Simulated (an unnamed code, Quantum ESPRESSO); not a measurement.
**SiO2 (001), stishovite: biaxial strain and the free axis**

A thin film takes the in-plane lattice of its substrate and is free along the normal. How do the free axis and the stress follow the misfit? The strained cell has c along the film normal; unstrained it is a = 4.1945 Å, b = 4.1945 Å, c = 2.6781 Å, α = 90.00°, β = 90.00°, γ = 90.00°, with 6 atoms.

Calculated with the unnamed code, PBEsol, PAW files of the set soft_1, cutoff 600 eV, Fermi–Dirac smearing 0.02 eV, k-mesh 7×7×10, no spin polarisation, no spin-orbit coupling.

Relaxed positions at 0 %:

```
atom       x       y       z
  Si  0.0000  0.0000  0.0000
  Si  0.5000  0.5000  0.5000
   O  0.3061  0.3061  0.0000
   O  0.1939  0.8061  0.5000
   O  0.6939  0.6939  0.0000
   O  0.8061  0.1939  0.5000
```

```
ε∥ (%)   a (Å)   c (Å)  ε⊥ (%)  σ (GPa, tension positive)
    −3  4.0687  2.7248   1.745                     −18.70
    −2  4.1106  2.7081   1.120                     −11.78
    −1  4.1526  2.6925   0.539                      −5.54
     0  4.1945  2.6781   0.000                       0.00
     1  4.2365  2.6646  −0.505                       4.83
     3  4.3204  2.6402  −1.415                      12.42
```

**Question.** A film of this kind shows the reflection with d = c/2 at 2θ = 71.030° (Cu Kα1, λ = 1.5406 Å). What are its in-plane strain and stress?

Least squares with y = y0 + y1 ε + y2 ε² (ε in %) gives ε⊥ = −0.002 + (−0.5258) ε + (0.0184) ε² and σ = −0.01 + (5.187) ε + (−0.348) ε² GPa. The linear terms put the ratio of free to applied strain at −0.526 and the biaxial modulus at 519 GPa.

Bragg's law gives c = 2λ/(2 sin θ) = 2.6520 Å, so ε⊥ = −0.974 %. Solving the quadratic for the root near zero gives ε∥ = 1.99 % and σ = 8.92 GPa. The run was made at +2 % and its stress is 8.97 GPa.

With c as the unique axis, zero normal stress gives ε⊥/ε∥ = −2C13/C33 for relaxed atoms, so 2C13/C33 is about 0.53.

The negative ε² term means that the crystal stiffens in compression and softens in tension.

The same fit over all rows at other levels or in other programs gives the strain ratio = −0.525 with PBEsol (Quantum ESPRESSO, GBRV) and −0.513 with PBEsol (Quantum ESPRESSO, PseudoDojo).

Wall times in the study that this comes from, which may hold more runs than are used here (PBEsol, SiO2, 6 atoms, k-mesh 7×7×10), on shared hosts:

| program | run | cutoff | hardware | runs | wall time |
| --- | --- | --- | --- | --- | --- |
| unnamed code | cell relaxation | 600 eV | 4 threads of Intel Xeon at 2.60GHz (Ice Lake) | 1 | 5.4 s |
| unnamed code | cell relaxation and bands | 600 eV | 4 threads of Intel Xeon at 2.60GHz (Ice Lake) | 7 | 4.1 to 7.8 s each |

[Logs are printed without paths, hosts, clocks, repeated set-up lines and the standing remarks that a program may print on its own settings, such as how far it seeks lower states.]

[This study's Quantum ESPRESSO runs used version 7.5.]
